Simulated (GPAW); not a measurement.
Consider Te on a Se site in TiSe.

```
Te Se Ti
1.0
     7.11800    0.00000    0.00000
     3.55900   -6.16437    0.00000
    -3.55900    0.00000   -6.22000
Te Se Ti
1 7 8
Cartesian
  8.8960 -5.1305 -1.5667
  7.1192 -2.0589 -1.5406
  5.3371 -5.1139 -1.5667
  3.5518 -2.0584 -1.5394
  -0.0019 -4.1169 -4.6549
  -1.7805 -1.0214 -4.4395
  3.5579 -4.1170 -4.6452
  1.7786 -1.0197 -4.9127
  3.2816 -0.0856 -3.1544
  5.3424 -3.1722 -3.1093
  0.2757 -0.0903 -3.1526
  1.7734 -2.8396 -3.1668
  -3.2795 -0.0490 -6.1757
  -1.7876 -2.8755 -6.1555
  -0.2815 -0.0421 -6.1737
  1.7847 -3.2154 -6.2100
```

Absorber: atom 1, with 1 Ti at 2.78 Å, 1 Ti at 2.79 Å and 4 Ti at 2.83 Å (distorted trigonal prismatic; the defect atom itself). Method: GPAW, PBE, excited-electron core hole (neutral cell), 16-atom cell with 7.1 Å between holes, 3×3×3 k points, dipole transitions, Gaussian full width 9.89 eV.

Predict the near-edge structure at the Te K edge.

Main maxima up to 22 eV above the zero (height): 9.6 eV (1.19). A K edge sees empty p states on the absorber. 

The Te K spectrum (energy from the lowest empty level; intensity scaled to a mean of 1 over the first 20 eV):

```tsv
E (eV)	isotropic	ε ∥ x	ε ∥ y	ε ∥ z
-2.0	0.31	0.31	0.30	0.33
-1.5	0.36	0.36	0.35	0.37
-1.0	0.41	0.41	0.40	0.42
-0.5	0.46	0.46	0.45	0.47
0.0	0.51	0.52	0.50	0.53
0.5	0.57	0.57	0.55	0.58
1.0	0.62	0.63	0.60	0.63
1.5	0.67	0.69	0.65	0.68
2.0	0.73	0.74	0.70	0.74
2.5	0.78	0.79	0.75	0.79
3.0	0.83	0.85	0.80	0.83
3.5	0.87	0.90	0.85	0.88
4.0	0.92	0.94	0.89	0.93
4.5	0.96	0.98	0.93	0.97
5.0	1.00	1.02	0.97	1.01
5.5	1.04	1.06	1.01	1.04
6.0	1.07	1.09	1.04	1.08
6.5	1.10	1.12	1.07	1.10
7.0	1.12	1.14	1.10	1.13
7.5	1.15	1.16	1.13	1.15
8.0	1.16	1.17	1.15	1.17
8.5	1.18	1.18	1.16	1.18
9.0	1.18	1.19	1.18	1.19
9.5	1.19	1.19	1.18	1.20
10.0	1.19	1.18	1.18	1.20
10.5	1.18	1.17	1.18	1.19
11.0	1.17	1.16	1.18	1.19
11.5	1.16	1.14	1.17	1.17
12.0	1.15	1.13	1.15	1.16
12.5	1.13	1.11	1.14	1.14
13.0	1.11	1.09	1.12	1.12
13.5	1.09	1.07	1.10	1.10
14.0	1.07	1.05	1.08	1.08
14.5	1.05	1.03	1.06	1.06
15.0	1.03	1.01	1.04	1.03
15.5	1.01	0.99	1.02	1.01
16.0	0.99	0.98	1.00	0.99
16.5	0.98	0.97	0.99	0.97
17.0	0.97	0.97	0.98	0.96
17.5	0.96	0.96	0.97	0.95
18.0	0.95	0.96	0.96	0.93
18.5	0.95	0.96	0.96	0.93
19.0	0.95	0.96	0.96	0.92
19.5	0.95	0.97	0.96	0.92
20.0	0.95	0.97	0.96	0.92
20.5	0.95	0.98	0.96	0.92
21.0	0.96	0.98	0.96	0.93
21.5	0.96	0.99	0.96	0.94
22.0	0.97	0.99	0.97	0.94
22.5	0.97	1.00	0.97	0.95
23.0	0.98	1.00	0.97	0.97
23.5	0.98	1.00	0.97	0.98
24.0	0.99	1.00	0.98	0.99
24.5	0.99	1.00	0.98	1.00
25.0	0.99	1.00	0.98	1.01
25.5	1.00	1.00	0.98	1.02
26.0	1.00	1.00	0.97	1.02
26.5	1.00	0.99	0.97	1.03
27.0	0.99	0.98	0.97	1.03
27.5	0.99	0.98	0.96	1.03
```

The script folds with a Gaussian, whereas the core hole's own line is a Lorentzian, so the onset is too steep and the first peak too high. The cell shows no gap over 0.35 eV; the host's own band filling, the defect's levels or the functional may be the cause. In so small a cell the defects form an ordered array, and no site is far from one.

Wall times of the underlying runs (GPAW, PBE, Ti8TeSe7, 16 atoms, k-mesh 3×3×3, cutoff 400 eV), all on 4 MPI ranks of Intel Xeon Platinum 8259CL at 2.50GHz (Skylake/Cascade Lake), shared host:

| run | spectrum's k-mesh | empty bands | core hole | wall time |
| --- | --- | --- | --- | --- |
| SCF | – | – | – | 2.2 min |
| core-level spectrum | 3×3×3 | 169 | XCH | 4.6 min |

[Banner, clock and machine lines of the logs are left out without a mark of their own.]

[Logs are printed without paths, hosts, clocks, repeated set-up lines and the standing remarks that a program may print on its own settings, such as how far it seeks lower states.]

[Hosts, paths, dates, database ids (printed as entryN), source tags and the programs' standing remarks are cut or masked in the printed files.]

[Lists of maxima count a maximum above −3 eV only where it reaches 4 % of the highest in the window and stands out from its surroundings by 2 % of it (1.5 % where it reaches 55 %); shoulders and weaker maxima are passed over, and of the rest the first, up to two pre-edge ones and the few strongest are named.]
